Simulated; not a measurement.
```
From HSE06 to G0W0: SnF4 (I4/mmm)
1.0
    -2.02500    2.02500    3.96500
     2.02500   -2.02500    3.96500
     2.02500    2.02500   -3.96500
Sn F
1 4
Direct
  0.00000 0.00000 0.00000
  0.23700 0.23700 0.00000
  0.76300 0.76300 0.00000
  0.50000 0.00000 0.50000
  0.00000 0.50000 0.50000
# method: G0W0 on HSE06, plane waves, PAW (and 1 further level or step)
# program: unnamed code
# settings of one run: cutoff 420 eV, 6×6×6 k-mesh, default PAW, empty bands 417, screening cutoff 200 eV, screening contour deformation, QP bands (v2, c2)
# cost: 2 runs, 2.2 min in all on 1 × NVIDIA H100 80GB HBM3 (shared by 3 runs) with 3 threads of AMD EPYC 7R13 (Zen 3), shared host (the runs of this entry)
# notes: In doubt: masses and optical values from hybrid runs of this build are listed as unsure (in some of the runs), which bears on the screening that GW takes from such a start. The cell and positions come from the Crystallography Open Database and are kept as given unless a step says otherwise. Limits: no spin-orbit coupling.
# HSE06 gap over mesh and listed points: 5.764 eV, from k = (0.000, 0.000, 0.500) to k = Γ
# G0W0@HSE06 gap over 29 of 30 irreducible mesh points: 8.083 eV, from k = (0.000, 0.000, -0.500) to k = Γ
# GW settings: 6×6×6 mesh, 417 empty bands, screening to 200 eV
# known limits: finite bands, screening cutoff and k mesh; no spin-orbit coupling in G0W0
```

[Paths, hosts, dates, memory and timing lines, banners, echoed tables and standing remarks are left out of the program output.]

[Logs are printed without paths, hosts, clocks, repeated set-up lines and the standing remarks that a program may print on its own settings, such as how far it seeks lower states.]

[Runs of the session that timed out or met a known fault of the program may be left out.]

[Cells called generated may have been cut or substituted from an entry of the Crystallography Open Database or the Materials Project.]

[Hosts, paths, dates, database ids (printed as entryN), source tags and the programs' standing remarks are cut or masked in the printed files.]
